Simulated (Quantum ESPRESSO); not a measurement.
Computed O K edges (Quantum ESPRESSO XSpectra, PBEsol (with +U on some cations), full core hole (charged cell), supercells with 5.0 to 5.5 Å between holes, Lorentzian half width 0.4 eV up to 4 eV, rising linearly to 1.75 eV at 25 eV (folded afterwards from narrower runs)) of these absorbers are given in random order:
A. CaTiO3 (perovskite at 1598 K, I4/mcm): 2 Ti at 1.95 Å (bent, 170°, site symmetry m2m)
B. LiCuO2 (Pnnm): 2 Cu at 1.87 Å (bent, 95°, site symmetry m)
C. ZnGeO3 (R-3): 1 Ge at 1.90 Å, 1 Ge at 1.96 Å, 1 Zn at 2.02 Å and 1 Zn at 2.34 Å (4-fold, site symmetry 1)

Energy from 525.4 eV of photon energy (total-energy differences plus the lowest empty eigenvalue of the charged cell, less 8.9 eV, the free-atom term for the hole's spin); mean of 1 over the first 20 eV. In the free atom PBEsol prices this hole about 2 eV below PBE, which is itself good to a few eV.

```
E (eV)  spectrum 1  spectrum 2  spectrum 3
  -2.0        0.04        0.05        0.10
  -1.0        0.05        0.07        0.23
   0.0        0.07        0.10        1.35
   1.0        0.10        0.21        0.90
   2.0        0.17        0.80        0.22
   3.0        0.40        1.02        0.16
   4.0        1.13        0.80        0.18
   5.0        2.09        1.31        0.26
   6.0        1.72        2.22        0.51
   7.0        1.05        1.12        1.05
   8.0        1.16        0.69        1.68
   9.0        1.51        0.81        2.01
  10.0        2.15        0.89        2.13
  11.0        2.14        1.02        2.06
  12.0        1.54        1.00        1.64
  13.0        0.96        1.07        1.24
  14.0        0.65        1.29        0.94
  15.0        0.61        1.39        0.80
  16.0        0.55        1.12        0.81
  17.0        0.48        0.79        0.81
  18.0        0.47        0.68        0.72
  19.0        0.47        0.68        0.65
  20.0        0.47        0.70        0.65
  21.0        0.48        0.80        0.61
  22.0        0.48        0.84        0.58
  23.0        0.48        0.78        0.59
  24.0        0.50        0.71        0.65
  25.0        0.54        0.62        0.68
  26.0        0.61        0.54        0.69
  27.0        0.71        0.51        0.70
  28.0        0.81        0.53        0.73
  29.0        0.85        0.56        0.78
  30.0        0.81        0.60        0.80
  31.0        0.76        0.62        0.79
  32.0        0.72        0.64        0.78
```

Question: Which spectrum belongs to which crystal?

Spectrum 1 is C (rising edge 528.9 eV, maxima 3.4 eV (2.23) and 9.1 eV (2.27) above its zero). Spectrum 2 is A (rising edge 527.3 eV, maxima 1.3 eV (1.28), 4.8 eV (2.23) and 13.8 eV (1.39) above its zero). Spectrum 3 is B (rising edge 525.0 eV, maxima 0.4 eV (1.86) and 10.5 eV (2.20) above its zero). After the best relative shift (up to 4 eV allowed) the most alike pair, ZnGeO3 (R-3) and CaTiO3 (perovskite at 1598 K, I4/mcm), differs by 49 % r.m.s., the least alike, ZnGeO3 (R-3) and LiCuO2 (Pnnm), by 55 %. Between 0 and 20 eV on the axis shown, these two part most near 4.8 eV, where ZnGeO3 (R-3) is higher by 2.0. The rising edges span 3.9 eV, lowest for LiCuO2 (Pnnm).

The starting moments shrank to 0.00 μB or less, so this is hardly a magnetic state. Lifetime broadening is put in by hand, and intensities beyond about 20 eV depend on it. All cells keep the holes under 6.5 Å apart, so shapes are probably not fully converged. CaTiO3 (perovskite at 1598 K, I4/mcm) has several inequivalent sites of the absorber; only the listed one is shown, while a measurement adds them all. The structures are entries of the Crystallography Open Database and the Materials Project (computed), used as given.

Measured cost of this study's runs, whether or not they are used above, on shared hosts:

| program | run | level | formula | atoms | k-mesh | cutoff | core hole | hardware | runs | wall time |
| --- | --- | --- | --- | --- | --- | --- | --- | --- | --- | --- |
| Quantum ESPRESSO's pw.x | SCF | PBEsol | ZnGeO3 | 10 | 5×5×5 to 7×7×7 | 50 Ry to 75 Ry | various | 4 MPI ranks of Intel Xeon Platinum 8488C (Sapphire Rapids) | 5 | 36 s to 3.4 min each |
| Quantum ESPRESSO's ld1.x | pseudopotential | PBEsol | ZnGeO3 | 10 | – | – | FCH | 1 thread of Intel Xeon Platinum 8488C (Sapphire Rapids) | 1 | 0.77 s |
| Quantum ESPRESSO's xspectra.x | absorption spectrum | PBEsol | ZnGeO3 | 10 | 6×6×6 | 50 Ry | FCH | 4 MPI ranks of Intel Xeon Platinum 8488C (Sapphire Rapids) | 1 | 3.4 min |
| Quantum ESPRESSO's pw.x | SCF | PBEsol+U, spin-polarised | LiCuO2 | 8 | 5×5×10 | 50 Ry | – | 4 MPI ranks of Arm Neoverse V1 | 1 | 2.6 min |
| Quantum ESPRESSO's pw.x | SCF | PBEsol+U, spin-polarised | LiCuO2 | 16 | 4×4×4 | 50 Ry | various | 4 MPI ranks of Arm Neoverse V1 | 3 | 5.3 to 6.1 min each |
| Quantum ESPRESSO's ld1.x | pseudopotential | PBEsol+U | LiCuO2 | 16 | – | – | FCH | 1 thread of Arm Neoverse V1 | 1 | 0.65 s |
| Quantum ESPRESSO's xspectra.x | absorption spectrum | PBEsol+U | LiCuO2 | 16 | 5×5×5 | 50 Ry | FCH | 4 MPI ranks of Arm Neoverse V1 | 1 | 13 min |
| Quantum ESPRESSO's pw.x | SCF | PBEsol | CaTiO3 | 10 | 5×5×5 to 7×7×7 | 52 Ry | various | 4 MPI ranks of AMD EPYC 9R45 (Zen 5) | 4 | 44 s to 2.8 min each |
| Quantum ESPRESSO's ld1.x | pseudopotential | PBEsol | CaTiO3 | 10 | – | – | FCH | 1 thread of AMD EPYC 9R45 (Zen 5) | 1 | 0.71 s |
| Quantum ESPRESSO's xspectra.x | absorption spectrum | PBEsol | CaTiO3 | 10 | 6×6×6 | 52 Ry | FCH | 4 MPI ranks of AMD EPYC 9R45 (Zen 5) | 1 | 94 s |

Each time is that of one step. Some steps read the files of earlier runs, which need not all be listed here.

[Logs are printed without paths, hosts, clocks, repeated set-up lines and the standing remarks that a program may print on its own settings, such as how far it seeks lower states.]

[Hosts, paths, dates, database ids (printed as entryN), source tags and the programs' standing remarks are cut or masked in the printed files.]

[This study's Quantum ESPRESSO runs used version 7.5.]
